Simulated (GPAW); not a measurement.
# O K ELNES/XANES of CaGeO3 (Pm-3m) from DFT, part 2 of 3

Aim: the near-edge shape at the O K edge of CaGeO3 (Pm-3m), and what the core hole does to it.

GPAW 26.7.0; X-ray absorption from dipole matrix elements to empty bands, plane-wave PAW LDA.

So far. Step 2 (Ground state of the crystal): The mesh shows a gap of only 0.28 eV, so the system is treated as a metal and the core electron is put at the Fermi level (neutral cell). Step 3 (Spectrum without a core hole, O atom 3): Main maxima below 24 eV (height): 2.6 eV (0.48), 5.5 eV (1.78), 11.5 eV (2.63), 17.0 eV (0.53) and 23.5 eV (0.93). A K edge sees empty p states on the absorber.

## Step 5: Spectrum with XCH, O atom 3

The holes are 6.6 Å apart. In GPAW the data set carries the hole's charge, so charge=0 means a charged cell and charge=-1 a neutral one. The excited electron is kept in the cell, where it fills the lowest empty states and screens the hole. After the field has converged, empty bands are computed with the density fixed and the dipole matrix elements are summed.

xas.py reads:

```python
import numpy as np
from ase import Atoms
from ase.parallel import parprint, paropen
from gpaw import GPAW, PW, FermiDirac, Mixer, MixerDif, setup_paths
from gpaw.test import gen
setup_paths.insert(0, '.')
gen('O', name='fch1s', xcname='LDA', corehole=(1, 0, 1), write_xml=True)
from gpaw.mpi import world
world.barrier()

atoms = Atoms('Ge4Ca4O12',
    cell=[[3.783237, 3.783237, 3.783237],
     [-3.783237, 3.783237, -3.783237],
     [-3.783237, -3.783237, 3.783237]],
    scaled_positions=[[0.5, 0, 0],
     [0.5, 0.5, 0.5],
     [0, 0, 0.5],
     [0, 0.5, 0],
     [0, 0, 0],
     [0, 0.5, 0.5],
     [0.5, 0, 0.5],
     [0.5, 0.5, 0],
     [0.5, 0.25, 0.25],
     [0.5, 0.75, 0.75],
     [0, 0.25, 0.75],
     [0, 0.75, 0.25],
     [0.25, 0.75, 0],
     [0.25, 0.25, 0.5],
     [0.75, 0.75, 0.5],
     [0.75, 0.25, 0],
     [0.25, 0, 0.75],
     [0.25, 0.5, 0.25],
     [0.75, 0, 0.25],
     [0.75, 0.5, 0.75]],
    pbc=True)
atoms.calc = calc = GPAW(legacy_gpaw=True, mode=PW(500), xc='LDA', setups={8: 'fch1s'},
    kpts={'size': (4, 4, 4), 'gamma': True}, occupations=FermiDirac(0.1),
    charge=-1, mixer=Mixer(0.1, 5, 50), maxiter=150,
    convergence={'density': 0.0001}, txt='scf.txt')
energy = atoms.get_potential_energy() + calc.get_reference_energy()
ef = calc.get_fermi_level()
out = dict(energy=energy, fermi=ef, forces=atoms.get_forces().tolist())
parprint(f'all-electron energy {energy:.4f} eV, Fermi level {ef:.4f} eV')
ev = np.array([[calc.get_eigenvalues(k, s) for k in range(len(calc.get_ibz_k_points()))] for s in range(calc.get_number_of_spins())])
out['homo'], out['lumo'], out['counts'] = ev[ev < ef].max(), ev[ev > ef].min(), sorted(set((ev < ef).sum((0, 2)).tolist()))
out['filled'] = (ev[:, 0] < ef).sum(1).tolist()

from ase.units import Ha
from gpaw.xas import dipole_matrix_elements
nb = int(calc.get_number_of_electrons() / 2) + 132
top, nb = nb, nb + 8 + nb // 12
nscf = calc.fixed_density(kpts={'size': (4, 4, 4), 'gamma': True}, nbands=nb,
    convergence={'bands': top, 'eigenstates': 1e-5}, maxiter=60, txt='nscf.txt')
cell = atoms.cell.array
ops = [cell.T @ U.T @ np.linalg.inv(cell.T) for U in nscf.wfs.kd.symmetry.op_scc]
E = np.arange(-6, 34, 0.1)
fwhm = np.interp(E, [4, 25], [0.9, 3.5])
Y, X, zero, highest = 0, 0, 1e9, 1e9
for spin in range(nscf.get_number_of_spins()):
    wfs = nscf.wfs
    A = dipole_matrix_elements(wfs.setups[8])
    eps = np.zeros((wfs.kd.nibzkpts, nb))
    d = np.zeros((3, A.shape[1], wfs.kd.nibzkpts, nb), complex)
    for kpt in wfs.kpt_u:
        if kpt.s == spin and 8 in kpt.P_ani:
            eps[kpt.k] = kpt.eps_n * Ha
            d[:, :, kpt.k] = (kpt.weight * wfs.nspins / 2) ** 0.5 * np.inner(A, kpt.P_ani[8])
    world.sum(eps)
    world.sum(d)
    T = np.einsum('amkn,bmkn->abkn', d, d.conj()).real
    T = sum(np.einsum('ai,ijkn,bj->abkn', R, T, R) for R in ops) / len(ops)
    empty = eps > ef
    zero, highest = min(zero, eps[empty].min()), min(highest, eps[:, top - 1].min())
    lines = [(eps, T, empty)] if spin == 0 else lines + [(eps, T, empty)]
for eps, T, empty in lines:
    f = np.einsum('aakn->akn', T).reshape(3, -1)
    x = eps.ravel() - zero
    w = np.interp(x, E, fwhm) / 2.35482
    g = np.exp(-0.5 * ((E[:, None] - x) / w) ** 2) / (w * (2 * np.pi) ** 0.5)
    Y = Y + (f * empty.ravel()) @ g.T
    X = X + (f * ~empty.ravel()) @ g.T
out.update(E=E.round(2).tolist(), xas=Y.tolist(), xes=X.tolist(), zero=zero, valid=highest - zero, nk=len(eps), nb=nb)
for i in range(0, len(E), 10):
    parprint(f'{E[i]:7.2f}', *(f'{v:10.3e}' for v in Y[:, i]))
import json
with paropen('out.json', 'w') as f:
    json.dump(out, f)
```

Started as:

```sh
OMP_NUM_THREADS=1 mpirun -n 4 gpaw python xas.py
```

Numbers of over 12 decimals in the logs are rounded to 6 here.

The program printed:

```text
Input parameters:
  charge: -1
  convergence: {density: 0.0001}
  kpts: {gamma: True,
         size: (4, 4, 4)}
  maxiter: 150
  mixer: {backend: pulay,
          beta: 0.1,
          method: separate,
          nmaxold: 5,
          weight: 50}
  mode: {ecut: 500.0,
         name: pw}
  occupations: {fixmagmom: False,
                name: fermi-dirac,
                width: 0.1}
  setups: {8: fch1s}

Initialize ...

[... PAW data sets ...]

Reference energy: -325721.152369  # eV

Spin-paired calculation

[... convergence settings ...]
Symmetries present (total): 4
  [... symmetry matrices ...]

64 k-points: 4 x 4 x 4 Monkhorst-Pack grid + [1/8,1/8,1/8]
18 k-points in the irreducible part of the Brillouin zone
       k-points in crystal coordinates                weights
   0:     0.00000000    0.00000000    0.00000000          1/64
   1:     0.00000000    0.25000000   -0.25000000          2/64
   2:     0.00000000    0.50000000    0.50000000          1/64
   3:     0.25000000   -0.25000000   -0.25000000          2/64
   4:     0.25000000    0.00000000   -0.25000000          8/64
   5:     0.25000000    0.00000000    0.00000000          2/64
   6:     0.25000000    0.25000000   -0.25000000          4/64
   7:     0.25000000    0.25000000    0.25000000          2/64
   8:     0.25000000    0.50000000    0.00000000          4/64
   9:     0.25000000    0.50000000    0.25000000          8/64
          ...
  17:     0.50000000    0.50000000    0.50000000          1/64

Wave functions: Plane wave expansion
  Cutoff energy: 500.000 eV
  Number of coefficients (min, max): 5473, 5594
  Pulay-stress correction: 0.000000 eV/Ang^3 (de/decut=0.000000)
  Using FFTW library
  Wavefunction extrapolation:
    Improved wavefunction reuse through dual PAW basis

Occupation numbers: Fermi-Dirac:
  width: 0.1000  # eV

Eigensolver
   Davidson(niter=2)

Densities:
  Coarse grid: 35*35*35 grid
  Fine grid: 70*70*70 grid
  Total Charge: 0.000000

Density mixing:
  Method: separate
  Backend: pulay
  Linear mixing parameter: 0.1
  old densities: 5
  Width of damping distribution: 1.1
  Damping of long wavelength oscillations: 50

[... Hamiltonian set-up ...]
Number of atoms: 20
Number of atomic orbitals: 84
Number of bands in calculation: 82
Number of valence electrons: 129
Bands to converge: occupied

... initialized

Initializing position-dependent things.

Density initialized from atomic densities
Creating initial wave functions:
  82 bands from LCAO basis set

              O         O
               O  Ca     O
          O O Ge   O    Ge
             O      Ca

       O    GeO
        Ca     O  Ca
          O   Ge

Atomic positions and initial magnetic moments

Positions:
   0 Ge     1.891619    1.891619    1.891619    ( 0.0000,  0.0000,  0.0000)
   1 Ge    -1.891619    1.891619    1.891619    ( 0.0000,  0.0000,  0.0000)
   2 Ge    -1.891619   -1.891619    1.891619    ( 0.0000,  0.0000,  0.0000)
   3 Ge    -1.891619    1.891619   -1.891619    ( 0.0000,  0.0000,  0.0000)
   4 Ca     0.000000    0.000000    0.000000    ( 0.0000,  0.0000,  0.0000)
   5 Ca    -3.783237    0.000000    0.000000    ( 0.0000,  0.0000,  0.0000)
   6 Ca     0.000000    0.000000    3.783237    ( 0.0000,  0.0000,  0.0000)
[...]
17 O     -1.891619    1.891619    0.000000    ( 0.0000,  0.0000,  0.0000)
  18 O      1.891619    1.891619    3.783237    ( 0.0000,  0.0000,  0.0000)
  19 O     -1.891618    1.891619    3.783237    ( 0.0000,  0.0000,  0.0000)

Unit cell:
           periodic     x           y           z      points  spacing
  1. axis:    yes    3.783237    3.783237    3.783237    35     0.1529
  2. axis:    yes   -3.783237    3.783237   -3.783237    35     0.1529
  3. axis:    yes   -3.783237   -3.783237    3.783237    35     0.1529

  Lengths:   6.552759   6.552759   6.552759
  Angles:  109.471221 109.471221 109.471221

Effective grid spacing dv^(1/3) = 0.1716

iter:   1  -174.290641
iter:   2  -167.545357   -0.68  -0.92
iter:   3  -159.544874   -0.74  -1.03
iter:   4  -159.354209   -1.34  -1.34
iter:   5  -159.064478   -1.82  -1.52
iter:   6  -158.972228   -2.58  -2.05
iter:   7  -158.966803   -3.03  -2.41
iter:   8  -158.951576c  -3.45  -2.44
iter:   9  -158.950907c  -3.95  -2.76
iter:  10  -158.948827c  -4.29  -2.90
iter:  11  -158.948900c  -4.80  -3.35
iter:  12  -158.948708c  -5.52  -3.43
iter:  13  -158.948693c  -6.22  -3.67
iter:  14  -158.948686c  -6.77  -3.78
iter:  15  -158.948677c  -6.49  -3.90
iter:  16  -158.948675c  -7.29  -4.21c
iter:  17  -158.948673c  -6.98  -4.39c
iter:  18  -158.948673c  -7.95c -4.68c

Converged after 18 iterations.

Dipole moment: (0.596886, 0.000000, 0.000000) |e|*Ang

Energy contributions relative to reference atoms: (reference = -325721.152369)

Kinetic:       +158.983171
Potential:     -134.444909
External:        +0.000000
XC:            -181.603861
Entropy (-ST):   -0.049568
Local:           -1.858290
SIC:             +0.000000
--------------------------
Free energy:   -158.973457
Extrapolated:  -158.948673

Showing only first 2 kpts
 Kpt  Band  Eigenvalues  Occupancy
  0    62      6.39738    2.00000
  0    63      6.52998    2.00000
  0    64      6.87118    2.00000
  0    65     11.15257    0.00000

  1    62      6.26298    2.00000
  1    63      6.31231    2.00000
  1    64      8.10741    2.00000
[...]
Fermi level: 9.49072

No gap
No difference between direct/indirect transitions

Forces in eV/Ang:
  0 Ge    4.07093    0.00000    0.00000
  1 Ge   -4.07093    0.00000    0.00000
  2 Ge    0.00000   -0.00000   -0.00000
  3 Ge    0.00000   -0.00000   -0.00000
  4 Ca    0.00000   -0.61828   -0.61828
  5 Ca    0.00000    0.61828    0.61828
  6 Ca    0.00000   -0.61830    0.61830
[...]
17 O     0.59729    0.00005    0.48884
 18 O    -0.59742   -0.00005   -0.48884
 19 O     0.59742   -0.00005   -0.48884
Scalar-relativistic atomic LDA calculation for O (Oxygen, Z=8)
Core hole in 1s state (1s occupation: 1.0)
300 radial gridpoints.
|------------------------------------------------|
|------------------------------------------------|
[... the atom generator's iteration count ...]

Energy contributions:
-------------------------
Kinetic:      +54.046737
XC:            -5.876031
Potential:   -102.458324
-------------------------
Total:        -54.287618

state      eigenvalue         ekin         rmax
-----------------------------------------------
1s^1.0 :   -21.731873    30.611423        0.127
2s^2.0 :    -1.594915     4.066245        0.801
2p^4.0 :    -1.067100     3.825706        0.682
-----------------------------------------------
(units: Bohr and Hartree)

Generating PAW setup
Kinetic energy of the core from tauc = 30.636371
Cutoffs:
rc(s)=1.300
rc(p)=1.130
rc(d)=1.170
rc(vbar)=1.300
rc(comp)=1.260
rc(nct)=1.300

Kinetic energy of the core states: 30.611423
Charge: 1.0
Core electrons: 1.0
Valence electrons: 6.0
Pseudo-core charge: 0.000198
Shape function alpha=6.299
Pseudo-electron charge 5.280306
state    eigenvalue         norm
--------------------------------
2s(2) :    -1.594915     1.065643
*s    :    -0.594915
2p(4) :    -1.067100     0.787205
*p    :    -0.067100
*d    :     0.000000
--------------------------------

Diagonalizing with gridspacing h=0.050

state   all-electron     PAW
-------------------------------
2s:      -1.594915    -1.596334
2p:      -1.067100    -1.073375
*d:                   -0.060686
*f:                   -0.013559
-------------------------------
all-electron energy -325880.1010 eV, Fermi level 9.4907 eV
[...]
31.00  1.341e-05  3.437e-05  3.437e-05
  32.00  1.374e-05  4.344e-05  4.344e-05
  33.00  1.727e-05  5.727e-05  5.727e-05
```

Wall time 3.8 min (4 MPI ranks of Arm Neoverse V2, shared host); peak memory 0.55 GiB; 15 min of CPU time.

The O K spectrum, O atom 3, excited-electron core hole (neutral cell) (energy from the lowest empty level; intensity scaled to a mean of 1 over the first 20 eV):

```csv
E (eV),intensity
-2.0,0.00
-1.5,0.00
-1.0,0.00
-0.5,0.02
0.0,0.11
0.5,0.34
1.0,0.70
1.5,1.16
2.0,1.23
2.5,1.46
3.0,2.02
3.5,2.09
4.0,1.48
4.5,0.68
5.0,0.39
5.5,0.79
6.0,1.92
6.5,2.71
7.0,2.47
7.5,1.80
8.0,1.53
8.5,1.62
9.0,1.67
9.5,1.63
10.0,1.54
10.5,1.32
11.0,0.94
11.5,0.57
12.0,0.32
12.5,0.24
13.0,0.26
13.5,0.33
14.0,0.41
14.5,0.46
15.0,0.50
15.5,0.51
16.0,0.50
16.5,0.47
17.0,0.45
17.5,0.45
18.0,0.49
18.5,0.56
19.0,0.65
19.5,0.74
20.0,0.84
20.5,0.91
21.0,0.95
21.5,0.95
22.0,0.91
22.5,0.85
23.0,0.80
23.5,0.76
24.0,0.73
24.5,0.70
25.0,0.66
25.5,0.63
26.0,0.59
26.5,0.56
27.0,0.54
27.5,0.53
28.0,0.52
```

Main maxima below 24 eV (height): 3.3 eV (2.15), 6.6 eV (2.74), 8.9 eV (1.67), 15.6 eV (0.51) and 21.2 eV (0.95). 

The total-energy difference is 534.52 eV. One term is added: -8.83 eV, since the hole is spin-paired here and a spin-polarised one costs that much less in the free atom (computed apart). The photon energy is then 525.69 eV. The functional leaves an error in such absolute values: in the free atom LDA prices this hole 4.1 eV below PBE (computed apart), and PBE is itself good to a few eV.

## Step 6: Cell without a hole, the energy reference

The cell and mesh change for the next run, so it gets a reference energy of its own.

scf.py reads:

```python
import numpy as np
from ase import Atoms
from ase.parallel import parprint, paropen
from gpaw import GPAW, PW, FermiDirac, Mixer, MixerDif, setup_paths
from gpaw.test import gen
setup_paths.insert(0, '.')
gen('O', name='nch1s', xcname='LDA', corehole=(1, 0, 0), write_xml=True)
from gpaw.mpi import world
world.barrier()

atoms = Atoms('GeCaO3',
    cell=[[3.783237, 0, 0],
     [0, 3.783237, 0],
     [0, 0, 3.783237]],
    scaled_positions=[[0.5, 0.5, 0.5],
     [0, 0, 0],
     [0, 0.5, 0.5],
     [0.5, 0, 0.5],
     [0.5, 0.5, 0]],
    pbc=True)
atoms.calc = calc = GPAW(legacy_gpaw=True, mode=PW(500), xc='LDA', setups={2: 'nch1s'},
    kpts={'size': (5, 5, 5), 'gamma': True}, occupations=FermiDirac(0.1),
    charge=0, mixer=Mixer(0.1, 5, 50), maxiter=150,
    convergence={'density': 0.0001}, txt='scf.txt')
energy = atoms.get_potential_energy() + calc.get_reference_energy()
ef = calc.get_fermi_level()
out = dict(energy=energy, fermi=ef, forces=atoms.get_forces().tolist())
parprint(f'all-electron energy {energy:.4f} eV, Fermi level {ef:.4f} eV')
ev = np.array([[calc.get_eigenvalues(k, s) for k in range(len(calc.get_ibz_k_points()))] for s in range(calc.get_number_of_spins())])
out['homo'], out['lumo'], out['counts'] = ev[ev < ef].max(), ev[ev > ef].min(), sorted(set((ev < ef).sum((0, 2)).tolist()))
out['filled'] = (ev[:, 0] < ef).sum(1).tolist()
import json
with paropen('out.json', 'w') as f:
    json.dump(out, f)
```

Started as:

```sh
OMP_NUM_THREADS=1 mpirun -n 4 gpaw python scf.py
```

The program printed:

```text
Input parameters:
  convergence: {density: 0.0001}
  kpts: {gamma: True,
         size: (5, 5, 5)}
  maxiter: 150
  mixer: {backend: pulay,
          beta: 0.1,
          method: separate,
          nmaxold: 5,
          weight: 50}
  mode: {ecut: 500.0,
         name: pw}
  occupations: {fixmagmom: False,
                name: fermi-dirac,
                width: 0.1}
  setups: {2: nch1s}

Initialize ...

[...]
--------------------------------
2s(2) :    -0.872866     1.079797
*s    :     0.127134
2p(4) :    -0.337925     0.876472
*p    :     0.662075
*d    :     0.000000
--------------------------------

Diagonalizing with gridspacing h=0.050

state   all-electron     PAW
-------------------------------
2s:      -0.872866    -0.873954
2p:      -0.337925    -0.341740
*d:                    0.050276
*f:                    0.077289
-------------------------------
all-electron energy -81603.6555 eV, Fermi level 6.7512 eV
[key lines of the parts left out:]
Converged after 15 iterations.
Dipole moment: (-0.000000, -0.000000, -0.000000) |e|*Ang
Free energy:    -35.703555
Fermi level: 6.75118
```

Wall time 4.1 s (4 MPI ranks); peak memory 0.18 GiB.

## Step 7: Spectrum with XCH, O atom 3

A smaller cell brings the holes closer; here they are 3.8 Å apart.

Changed against the first core-hole run: supercell atoms from 20 to 5; the field's mesh follows (4×4×4 to 5×5×5).

xas.py, as its differences from that of step 5:

```diff
@@ -10,10 +10,7 @@
 
-atoms = Atoms('Ge4Ca4O12',
-    cell=[[3.783237, 3.783237, 3.783237],
-     [-3.783237, 3.783237, -3.783237],
-     [-3.783237, -3.783237, 3.783237]],
-    scaled_positions=[[0.5, 0, 0],
-     [0.5, 0.5, 0.5],
-     [0, 0, 0.5],
-     [0, 0.5, 0],
+atoms = Atoms('GeCaO3',
+    cell=[[3.783237, 0, 0],
+     [0, 3.783237, 0],
+     [0, 0, 3.783237]],
+    scaled_positions=[[0.5, 0.5, 0.5],
      [0, 0, 0],
@@ -21,18 +18,6 @@
      [0.5, 0, 0.5],
-     [0.5, 0.5, 0],
-     [0.5, 0.25, 0.25],
-     [0.5, 0.75, 0.75],
-     [0, 0.25, 0.75],
-     [0, 0.75, 0.25],
-     [0.25, 0.75, 0],
-     [0.25, 0.25, 0.5],
-     [0.75, 0.75, 0.5],
-     [0.75, 0.25, 0],
-     [0.25, 0, 0.75],
-     [0.25, 0.5, 0.25],
-     [0.75, 0, 0.25],
-     [0.75, 0.5, 0.75]],
+     [0.5, 0.5, 0]],
     pbc=True)
-atoms.calc = calc = GPAW(legacy_gpaw=True, mode=PW(500), xc='LDA', setups={8: 'fch1s'},
-    kpts={'size': (4, 4, 4), 'gamma': True}, occupations=FermiDirac(0.1),
+atoms.calc = calc = GPAW(legacy_gpaw=True, mode=PW(500), xc='LDA', setups={2: 'fch1s'},
+    kpts={'size': (5, 5, 5), 'gamma': True}, occupations=FermiDirac(0.1),
     charge=-1, mixer=Mixer(0.1, 5, 50), maxiter=150,
@@ -49,6 +34,7 @@
 from gpaw.xas import dipole_matrix_elements
-nb = int(calc.get_number_of_electrons() / 2) + 132
-top, nb = nb, nb + 8 + nb // 12
-nscf = calc.fixed_density(kpts={'size': (4, 4, 4), 'gamma': True}, nbands=nb,
-    convergence={'bands': top, 'eigenstates': 1e-5}, maxiter=60, txt='nscf.txt')
+nb = int(calc.get_number_of_electrons() / 2) + 36
+top = nb
+nscf = calc.fixed_density(kpts={'size': (6, 6, 6), 'gamma': True},
+    convergence={'eigenstates': 1.0}, txt='nscf.txt')
+nscf.diagonalize_full_hamiltonian(nbands=nb)
 cell = atoms.cell.array
@@ -60,3 +46,3 @@
     wfs = nscf.wfs
-    A = dipole_matrix_elements(wfs.setups[8])
+    A = dipole_matrix_elements(wfs.setups[2])
     eps = np.zeros((wfs.kd.nibzkpts, nb))
@@ -64,5 +50,5 @@
     for kpt in wfs.kpt_u:
-        if kpt.s == spin and 8 in kpt.P_ani:
+        if kpt.s == spin and 2 in kpt.P_ani:
             eps[kpt.k] = kpt.eps_n * Ha
-            d[:, :, kpt.k] = (kpt.weight * wfs.nspins / 2) ** 0.5 * np.inner(A, kpt.P_ani[8])
+            d[:, :, kpt.k] = (kpt.weight * wfs.nspins / 2) ** 0.5 * np.inner(A, kpt.P_ani[2])
     world.sum(eps)
```

Started as:

```sh
OMP_NUM_THREADS=1 mpirun -n 4 gpaw python xas.py
```

The program printed:

```text
Input parameters:
  charge: -1
  convergence: {density: 0.0001}
  kpts: {gamma: True,
         size: (5, 5, 5)}
  maxiter: 150
  mixer: {backend: pulay,
          beta: 0.1,
          method: separate,
          nmaxold: 5,
          weight: 50}
  mode: {ecut: 500.0,
         name: pw}
  occupations: {fixmagmom: False,
                name: fermi-dirac,
                width: 0.1}
  setups: {2: fch1s}

Initialize ...

[...]
*p    :    -0.067100
*d    :     0.000000
--------------------------------

Diagonalizing with gridspacing h=0.050

state   all-electron     PAW
-------------------------------
2s:      -1.594915    -1.596334
2p:      -1.067100    -1.073375
*d:                   -0.060686
*f:                   -0.013559
-------------------------------
all-electron energy -81068.2008 eV, Fermi level 11.4315 eV
[...]
32.00  6.405e-06  3.467e-05  3.467e-05
  33.00  3.260e-06  1.884e-05  1.884e-05
[key lines of the parts left out:]
Converged after 21 iterations.
Dipole moment: (-0.000000, -0.000000, -0.000000) |e|*Ang
Free energy:    -50.933184
Fermi level: 11.43151
```

The job ended after 59 s (4 MPI ranks; peak memory 0.43 GiB).

These settings depart from the first run's and aren't meant as converged.

Against the first run the r.m.s. difference is 62 %. A shift of -1.8 eV leaves 24 %. The highest intensity below 16 eV goes from 6.6 eV (2.74) to 5.1 eV (2.33).

```csv
E (eV),first run,this run
-2.0,0.00,0.00
-0.5,0.02,0.10
1.0,0.70,1.70
2.5,1.46,0.47
4.0,1.48,1.29
5.5,0.79,2.29
7.0,2.47,2.03
8.5,1.62,1.39
10.0,1.54,0.28
11.5,0.57,0.39
13.0,0.26,0.49
14.5,0.46,0.47
16.0,0.50,0.50
17.5,0.45,0.79
19.0,0.65,0.85
20.5,0.91,0.62
22.0,0.91,0.62
23.5,0.76,0.63
25.0,0.66,0.58
26.5,0.56,0.56
```

(Part 2 of 3 ends here.)

[Banner, clock and machine lines of the logs are left out without a mark of their own.]

[Logs are printed without paths, hosts, clocks, repeated set-up lines and the standing remarks that a program may print on its own settings, such as how far it seeks lower states.]

[Hosts, paths, dates, database ids (printed as entryN), source tags and the programs' standing remarks are cut or masked in the printed files.]

[Lists of maxima count a maximum above −3 eV only where it reaches 4 % of the highest in the window and stands out from its surroundings by 2 % of it (1.5 % where it reaches 55 %); shoulders and weaker maxima are passed over, and of the rest the first, up to two pre-edge ones and the few strongest are named.]
